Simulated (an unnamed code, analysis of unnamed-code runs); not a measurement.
# K2TiF6 (P-3m1):V_Ti, thermodynamic levels from a 54-atom cell

Charge states of V_Ti in K2TiF6 (P-3m1), set against the band edges. Model: a cell of 54 host atoms with 1 Ti taken out.

Main program and level: unnamed code; place-levels on r2SCAN runs: charge-transition levels and formation energies with image-charge correction and potential alignment at the atomic sites; PAW set soft_1.

## (1) Starting point

The cell holds 53 atoms: 12 K, 5 Ti and 36 F. Cell: a = 9.876 Å, b = 9.876 Å, c = 9.207 Å, α = 90.0°, β = 90.0°, γ = 120.0°. It derives from K2TiF6 (space group P-3m1). Nearest the centre at fractional (0.333, 0.667, 0.500): F48 at 1.87 Å, F14 at 1.87 Å, F46 at 1.87 Å, F16 at 1.87 Å, F52 at 1.87 Å, F11 at 1.87 Å, K32 at 3.57 Å, K1 at 3.57 Å.

As a file:

```xyz
53
Lattice="8.5531 4.9381 0.0000 -8.5531 4.9381 0.0000 0.0000 0.0000 9.2071" Properties=species:S:1:pos:R:3 pbc="T T T"
K    -5.7020    3.2921    3.2239
K     0.0000    3.2921    3.2239
K     5.7020    3.2921    3.2239
K    -2.8510    1.6460    1.3797
K     2.8510    1.6460    1.3797
K     0.0000    6.5842    1.3797
Ti    0.0000    0.0000    0.0000
Ti   -2.8510    4.9381    0.0000
Ti    2.8510    4.9381    0.0000
F     1.3483    0.7784    3.5605
F    -1.5027    5.7166    3.5605
F     4.1993    5.7166    3.5605
F    -1.3483    0.7784    3.5605
F    -4.1993    5.7166    3.5605
F     1.5027    5.7166    3.5605
F    -2.8510    3.3812    3.5605
F     2.8510    3.3812    3.5605
F     0.0000    8.3193    3.5605
F     0.0000    1.5569    1.0431
F    -2.8510    6.4950    1.0431
F     2.8510    6.4950    1.0431
F    -4.1993    4.1597    1.0431
F     1.5027    4.1597    1.0431
F     7.2048    4.1597    1.0431
F    -7.2048    4.1597    1.0431
F    -1.5027    4.1597    1.0431
F     4.1993    4.1597    1.0431
K    -5.7020    3.2921    7.8275
K     0.0000    3.2921    7.8275
K     5.7020    3.2921    7.8275
K    -2.8510    1.6460    5.9832
K     2.8510    1.6460    5.9832
K     0.0000    6.5842    5.9832
Ti    0.0000    0.0000    4.6036
Ti    2.8510    4.9381    4.6036
F     1.3483    0.7784    8.1640
F    -1.5027    5.7166    8.1640
F     4.1993    5.7166    8.1640
F    -1.3483    0.7784    8.1640
F    -4.1993    5.7166    8.1640
F     1.5027    5.7166    8.1640
F    -2.8510    3.3812    8.1640
F     2.8510    3.3812    8.1640
F     0.0000    8.3193    8.1640
F     0.0000    1.5569    5.6467
F    -2.8510    6.4950    5.6467
F     2.8510    6.4950    5.6467
F    -4.1993    4.1597    5.6467
F     1.5027    4.1597    5.6467
F     7.2048    4.1597    5.6467
F    -7.2048    4.1597    5.6467
F    -1.5027    4.1597    5.6467
F     4.1993    4.1597    5.6467
```

Screening for the image-charge correction: ε∞ = (2.35, 2.35, 2.30), ε0 = (9.48, 9.48, 10.72), from a response run on this crystal (DFPT, PBEsol) at that run's own cell.

The cell's shortest repeat is 9.2 Å.

## (2) What was run first

A transition level is the Fermi level at which two charge states cost the same, so each charge needs its own total energy, at its own relaxed structure.

Random displacements of about 0.05 Å break the site symmetry at the start, so that the relaxation can reach a distorted minimum if there is one. Forces are taken at the zone centre alone. The cell holds 1 electron more than the neutral one, with a uniform background that keeps it neutral on the whole. The electron count is odd, so at least one spin is unpaired; this run locks the moment at 1 μB.

The sampling was tested on the host first: at the k-points planned (1x1x1 Gamma-centred) its energy lies 0.001 eV an atom from the dense-mesh value, under the bound of 0.02 eV set for this test; that bounds the host's error, not the defect's.

One state's input; the others differ in charge, spin, start and seed, and in occupations where the table says so.

Input file qm1_M1.relax_smeared/input.yaml:

```yaml
crystal:
  lattice:
    - [8.55307385, 4.93811949, 0.0]
    - [-8.55307385, 4.93811949, 0.0]
    - [0.0, 0.0, 4.60356308]
  atoms:
    - { symbol: K, position: [0.0, 0.66666667, 0.70030452] }
    - { symbol: K, position: [0.33333333, 0.33333333, 0.70030452] }
    - { symbol: K, position: [0.66666667, 0.0, 0.70030452] }
    - { symbol: K, position: [0.0, 0.33333333, 0.29969548] }
    - { symbol: K, position: [0.33333333, 0.0, 0.29969548] }
    - { symbol: K, position: [0.66666667, 0.66666667, 0.29969548] }
    - { symbol: Ti, position: [0.0, 0.0, 0.0] }
    - { symbol: Ti, position: [0.33333333, 0.66666667, 0.0] }
    - { symbol: Ti, position: [0.66666667, 0.33333333, 0.0] }
    - { symbol: F, position: [0.15764019, 0.0, 0.77341388] }
    - { symbol: F, position: [0.49097353, 0.66666667, 0.77341388] }
    - { symbol: F, position: [0.82430686, 0.33333333, 0.77341388] }
    - { symbol: F, position: [0.0, 0.15764019, 0.77341388] }
    - { symbol: F, position: [0.33333333, 0.82430686, 0.77341388] }
    - { symbol: F, position: [0.66666667, 0.49097353, 0.77341388] }
    - { symbol: F, position: [0.17569314, 0.50902647, 0.77341388] }
    - { symbol: F, position: [0.50902647, 0.17569314, 0.77341388] }
    - { symbol: F, position: [0.84235981, 0.84235981, 0.77341388] }
    - { symbol: F, position: [0.15764019, 0.15764019, 0.22658612] }
    - { symbol: F, position: [0.49097353, 0.82430686, 0.22658612] }
    - { symbol: F, position: [0.82430686, 0.49097353, 0.22658612] }
    - { symbol: F, position: [0.17569314, 0.66666667, 0.22658612] }
    - { symbol: F, position: [0.50902647, 0.33333333, 0.22658612] }
    - { symbol: F, position: [0.84235981, 0.0, 0.22658612] }
    - { symbol: F, position: [0.0, 0.84235981, 0.22658612] }
    - { symbol: F, position: [0.33333333, 0.50902647, 0.22658612] }
    - { symbol: F, position: [0.66666667, 0.17569314, 0.22658612] }
  supercell: [1, 1, 2]
  defects: [{ vacancy: 34 }]
total_charge: -1
basis:
  ecutwfc: 500
  xc_grid: 2
hamiltonian:
  xc: r2scan
  pseudopotentials: { kind: paw, paw: { folder: soft_1 } }
kpoints:
  mp_grid: { grid: [1, 1, 1] }
magnetization:
  spin_polarized: true
  initial_magnetization: 1
  spin_locking: { lock_magnetization: hard }
scf:
  occupations: { method: fermi_dirac, width: 0.01 }
  max_iter: 100
output:
  forces: true
  charged_corrections: { epsilon: [2.35, 2.35, 2.3], static_epsilon: [9.48, 9.48, 10.72] }
relax:
  f_tol: 0.01
  max_steps: 80
  random_displacement: { amplitude: 0.05, seed: 1939 }
checkpoint:
  write: "../qm1_M1.relax_smeared.run"
  compress: false
  write_wavefunctions: true
  write_every: 100000
```

Run with:

```sh
> dft run input.yaml --threads 4 --pin off --max-ram 11304MiB --backend cpu --events-out ev --progress --plain --runs-dir out
```

The run of this state that the levels use, under r2SCAN:

Input file qm1_M1.point/input.yaml:

```yaml
crystal:
  checkpoint: "../qm1_M1.relax_smeared.run"
  host: checkpoint
total_charge: -1
basis:
  ecutwfc: 500
  xc_grid: 2
hamiltonian:
  xc: r2scan
  pseudopotentials: { kind: paw, paw: { folder: soft_1 } }
kpoints:
  mp_grid: { grid: [1, 1, 1] }
magnetization:
  spin_polarized: true
  initial_magnetization: 1
  spin_locking: { lock_magnetization: hard }
scf:
  occupations: { method: fermi_dirac, width: 0.01 }
  max_iter: 100
output:
  forces: true
  eigenvalues: true
  charged_corrections:
    epsilon: [2.35, 2.35, 2.3]
    static_epsilon: [9.48, 9.48, 10.72]
    defect_position: [0.333333, 0.666667, 0.5]
  eigenstates: { localisation: true }
  populations: true
  efg: {}
  band_densities: [{ bands: [v1, v1] }, { bands: [c1, c1] }]
  write_density: true
  write_potential: true
  volumetric_format: npy
checkpoint:
  read: "../qm1_M1.relax_smeared.run"
  write: "../qm1_M1.point.run"
  compress: false
  write_wavefunctions: false
  write_every: 100000
```

Relaxations under r2SCAN at the zone centre alone; times on 4 threads of Arm Neoverse V1, shared host:

```csv
charge,moment (μB),occupations,outcome,steps,largest displacement against the far atoms (Å),time
−1,1,fermi-dirac,converged,11,0.82,6 min
−1,3,fermi-dirac,converged,11,0.82,5.8 min
0,0,fermi-dirac,converged,28,1.42,9.6 min
0,2,fermi-dirac,converged,14,0.63,8.3 min
```

Single points under r2SCAN at the zone centre alone; times on 4 threads of Arm Neoverse V1, shared host:

```csv
charge,moment (μB),occupations,outcome,time
−1,1,fermi-dirac,converged,24 s
−1,3,fermi-dirac,converged,25 s
0,0,fermi-dirac,converged,7.6 s
0,2,fermi-dirac,converged,24 s
```

Distances (Å) from the ideal centre to the nearest atoms after relaxation with r2SCAN:

```csv
charge,moment (μB),1.,2.,3.,4.,5.,6.
−1,1,F 1.92,F 1.92,F 2.02,F 2.02,F 2.03,F 2.04
−1,3,F 1.91,F 1.92,F 2.02,F 2.02,F 2.03,F 2.04
0,0,F 1.42,F 1.42,F 1.71,F 1.71,F 2.33,F 2.34
0,2,F 1.56,F 1.56,F 1.94,F 1.94,F 2.04,F 2.04
```

## (3) Placing the levels, r2SCAN

A charged cell interacts with its images and the background, and its potential has another zero than the host's. place-levels removes the first by a point-charge model, screened by the static dielectric constant since the ions have relaxed around the charge, and the second by comparing potentials at atoms far from the defect.

The host is a run of the defect-free crystal in the same cutoffs, grids and k-points, so that basis and sampling errors cancel in part in the differences. Its band edges come from a run of the primitive cell that searches the zone for them. The host is run in a cell of 27 atoms on a matching mesh. Chemical potentials are energies per atom of Ti (hcp), run with the same functional and cutoff.

Input file levels.point.yaml:

```yaml
host:
  run: host.point.run
  levels_from: { run: edges.point.run }
states: [qm1_M1.point.run, qm1_M3.point.run, q0.point.run, q0_M2.point.run]
geometry_from:
  qm1_M1.point.run: qm1_M1.relax_smeared.run
  qm1_M3.point.run: qm1_M3.relax_smeared.run
  q0.point.run: q0.relax_smeared.run
  q0_M2.point.run: q0_M2.relax_smeared.run
  host.point.run: host.relax.run
chemical_potentials:
  Ti:
    energy: -2504.373567
    dataset: <sha256 of the dataset>
epsilon: [2.35, 2.35, 2.3]
static_epsilon: [9.48, 9.48, 10.72]
vertical:
  - { from: qm1_M1.point.run, to: qm1_M1.point_neutral.run }
  - { from: qm1_M3.point.run, to: qm1_M3.point_neutral.run }
```

Run with:

```sh
> dft place-levels levels.point.yaml -- --threads 4 --pin off --max-ram 11304MiB
```

Numbers of over 12 decimals in the logs are rounded to 6 here.

The program printed:

```text
[... repeated set-up lines and file paths are left out, and long positions are rounded to six places ...]
(0/-1) 1.730 eV above the valence edge, 3.741 eV under the conduction edge
formation energy of charge 0: +20.955 eV with the Fermi level at the valence edge
formation energy of charge -1: +22.685 eV with the Fermi level at the valence edge
vertical -1 to 0: no energy, since no alignment is typed
  the change from vertical[0].from (qm1_M1.point.run) to vertical[0].to (qm1_M1.point_neutral.run): by its potential at epsilon [2.35, 2.35, 2.3] it stands at 0.348 0.653 0.500, with an rms radius of about 2.1 Å (1.2 1.2 1.1 Å across the planes of the cell's [...]
vertical -1 to 0: no energy, since no alignment is typed
  the change from vertical[1].from (qm1_M3.point.run) to vertical[1].to (qm1_M3.point_neutral.run): by its potential at epsilon [2.35, 2.35, 2.3] it stands at 0.348 0.652 0.500, with an rms radius of about 2.1 Å (1.2 1.2 1.1 Å across the planes of the cell's [...]
  edges by r2scan of host.levels_from (edges.point.run), its mesh sampled to repeats of 27.62 Å (the valence edge +0.009 eV and the conduction edge -0.001 eV from those of the host's own run), gap 5.471 eV; the host is sampled to repeats of 9.21 Å
  the defect's cells are sampled to repeats of 9.21 Å, like sampling
  charge 0: +0.000 eV for its dipole among its images, +0.000 omitted
  charge -1: -60245.4250 eV with its correction of +0.711 eV, at epsilon [9.48, 9.48, 10.72], aligned at sites: -0.4843 eV, mean over 23 atomic sites at or beyond 4.60 Å from the defect at [0.3333, 0.6667, 0.5000], with -0.003277 for the charge's moments and [...]
  charge 0: states[2] (q0.point.run) stands 0.672 eV higher, with a moment of 0.00 μB against 2.00
  charge -1: states[1] (qm1_M3.point.run) stands 0.001 eV higher, with a moment of 3.00 μB against 1.00
  of states[3] (q0_M2.point.run): its only k-point is the zone centre, where a defect's energies can be off by tenths of an eV or more: see "From the zone centre to a mesh" in the quickstart; stability_check_not_made
  of states[0] (qm1_M1.point.run): its only k-point is the zone centre, where a defect's energies can be off by tenths of an eV or more: see "From the zone centre to a mesh" in the quickstart; stability_check_not_made
  of states[2] (q0.point.run): its only k-point is the zone centre, where a defect's energies can be off by tenths of an eV or more: see "From the zone centre to a mesh" in the quickstart
  of states[1] (qm1_M3.point.run): its only k-point is the zone centre, where a defect's energies can be off by tenths of an eV or more: see "From the zone centre to a mesh" in the quickstart; stability_check_not_made
  of vertical[0].from (qm1_M1.point.run): its only k-point is the zone centre, where a defect's energies can be off by tenths of an eV or more: see "From the zone centre to a mesh" in the quickstart; stability_check_not_made
  vertical[0].to (qm1_M1.point_neutral.run): levels filled in part (TS 0.037 eV): its energy is of no whole electron's
  of vertical[0].to (qm1_M1.point_neutral.run): its only k-point is the zone centre, where a defect's energies can be off by tenths of an eV or more: see "From the zone centre to a mesh" in the quickstart
  of vertical[1].from (qm1_M3.point.run): its only k-point is the zone centre, where a defect's energies can be off by tenths of an eV or more: see "From the zone centre to a mesh" in the quickstart; stability_check_not_made
  vertical[1].to (qm1_M3.point_neutral.run): levels filled in part (TS 0.037 eV): its energy is of no whole electron's
  of vertical[1].to (qm1_M3.point_neutral.run): its only k-point is the zone centre, where a defect's energies can be off by tenths of an eV or more: see "From the zone centre to a mesh" in the quickstart
```

Run time: 0.44 s. Hardware: 4 threads of Arm Neoverse V1, shared host.

Levels between the charges placed, in eV above the valence top:

```csv
,gap (eV),(0/−1)
r2SCAN,5.47,1.73
```

Corrections by state:

```csv
charge,moment (μB),image terms and alignment (eV),band filling (eV),ε used,"over the lowest of its charge, as the program ranks them, band filling apart (eV)"
0,2.0,0.000,-,-,0.000
−1,1.0,0.711,-,"principal values (9.48, 9.48, 10.72)",0.000
0,0.0,0.000,-,-,0.672
−1,3.0,0.711,-,"principal values (9.48, 9.48, 10.72)",0.001
```

The charged structures listed were also run neutral, and place-levels reads from each pair, by the potential or the spins, how wide the charge is by which they differ; that can be the carrier of either run.

```csv
charge,rms radius (Å),spread where it is widest against the cell (Å),wide from (Å),reading
−1,2.1,1.24,1.48,narrow
```

The neutral runs of these pairs need not share the spin of the lowest neutral state, and very wide values only mean spread over the cell.

From the program's caveats on the states, each cut to its opening words:

- charge 0 (2 μB), −1 (1 μB), 0, −1 (3 μB): its only k-point is the zone centre, where a defect's energies can be off by tenths of an eV or more
- charge 0 (2 μB), −1 (1 μB), −1 (3 μB): flagged: stability check not made

Chemical potentials of the elements' reference phases, run alike. Formation energy by charge state (elemental references; gap 5.47 eV):

```csv
charge,at valence top (eV),at conduction bottom (eV),correction included (eV)
0,20.96,20.96,0.00
−1,22.69,17.21,0.71
```

Fermi level (eV), lowest formation energy (eV) and a bar from the least value:
```
     0.00      20.96 ##############################
     0.50      20.96 ##############################
     0.99      20.96 ##############################
     1.49      20.96 ##############################
     1.99      20.70 ############################
     2.48      20.20 ########################
     2.99      19.70 ####################
     3.48      19.20 ################
     3.98      18.71 ############
     4.48      18.21 ########
     4.97      17.71 ####
     5.47      17.21
```

## (4) Summary of results

```
gap of the host                                                             : 5.47 eV (r2SCAN)
level (0/minus 1)                                                           : 1.73 eV above the valence top
lowest of the charges placed, just above the valence top (0.02 eV)          : 0
lowest of the charges placed, just below the conduction bottom (0.02 eV)    : −1
lowest formation energy at mid-gap of the charges run, elemental references : 19.95 eV
```

Of the charges placed (−1 and 0), the lowest changes at 1.73 eV (0/−1) above the valence top, in a gap of 5.47 eV. Charges above 0 and below −1 were not placed, so these runs say nothing of levels that involve them. States placed: 0 at 2 μB and 0 μB; −1 at 1 μB and 3 μB. Other spin states or structures, where not listed, weren't placed. Limits: sampling at the zone centre alone can move energies of charged and open-shell states by tenths of an eV or more in cells of this size; r2SCAN makes the gap too small and tends to spread out bound carriers; where a gas molecule sets a chemical potential or the host's formation energy, its binding is uncorrected.

[Logs are printed without paths, hosts, clocks, repeated set-up lines and the standing remarks that a program may print on its own settings, such as how far it seeks lower states.]

[Hosts, paths, dates, database ids (printed as entryN), source tags and the programs' standing remarks are cut or masked in the printed files.]

[Where a table of states has a column of steps, it counts the stored structures, which are thinned; the runs took as many ionic steps or more.]

[A defect's name tells the site on which it was built; relaxed atoms can leave that site.]

[For some hosts the program warned that the k-mesh of the response run may be too coarse for force constants and the static dielectric constant; such warnings are not shown here.]
